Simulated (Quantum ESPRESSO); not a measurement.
CaO (Lime), space group Fm-3m: vibrational modes at Γ.

Method: DFT PBE, scalar-relativistic, plane waves, PseudoDojo norm-conserving pseudopotentials (Quantum ESPRESSO 7.5). Run with cutoff 92 Ry, 8×8×8 k-mesh, fixed occupations, acoustic sum rule “simple”.

Unit eigenvectors of the mass-weighted matrix after the sum rule; no LO-TO term. Modes at Γ, with each element's share of the kinetic energy:

| mode | frequency (cm⁻¹) | symmetry | Ca % | O % |
| --- | --- | --- | --- | --- |
| 1 | 0.0 | acoustic | 71 | 29 |
| 2 | 0.0 | acoustic | 71 | 29 |
| 3 | 0.0 | acoustic | 71 | 29 |
| 4 | 255.4 | T1u | 29 | 71 |
| 5 | 255.4 | T1u | 29 | 71 |
| 6 | 255.4 | T1u | 29 | 71 |

Displacements in mode 5 (255.4 cm⁻¹), the largest set to 1:
```
Ca1  0.00  0.00 -0.40
O2   0.00  0.00  1.00
```

Q: What are the main numbers here, and why do they look so?

2 atoms give 6 modes, of which three are translations at zero and 3 are optical. In the optical mode the centre of mass rests, so O takes the share M(Ca)/(M(O) + M(Ca)) = 71 % of the kinetic energy. The highest mode in this list at Γ, 255.4 cm⁻¹, is mostly motion of O (71 % of the kinetic energy).

Wall times in the study that this comes from, which may hold more runs than are used here (PBE, CaO, 2 atoms, k-mesh 8×8×8, cutoff 92 Ry), on shared hosts:

| program | run | hardware | wall time |
| --- | --- | --- | --- |
| Quantum ESPRESSO's pw.x | SCF | 4 MPI ranks of Intel Xeon Platinum 8488C (Sapphire Rapids) | 6.1 s |
| Quantum ESPRESSO's ph.x | phonons by linear response | 4 MPI ranks of Intel Xeon Platinum 8488C (Sapphire Rapids) | 61 s |
| Quantum ESPRESSO's dynmat.x | zone-centre modes, IR and Raman | 1 thread of Intel Xeon Platinum 8488C (Sapphire Rapids) | 0.58 s |

Each time is that of one step. Some steps read the files of earlier runs, which need not all be listed here.

[Host names and launcher messages were left out of these logs when they were recorded.]

[Logs are printed without paths, hosts, clocks, repeated set-up lines and the standing remarks that a program may print on its own settings, such as how far it seeks lower states.]

[Hosts, paths, dates, database ids (printed as entryN), source tags and the programs' standing remarks are cut or masked in the printed files.]
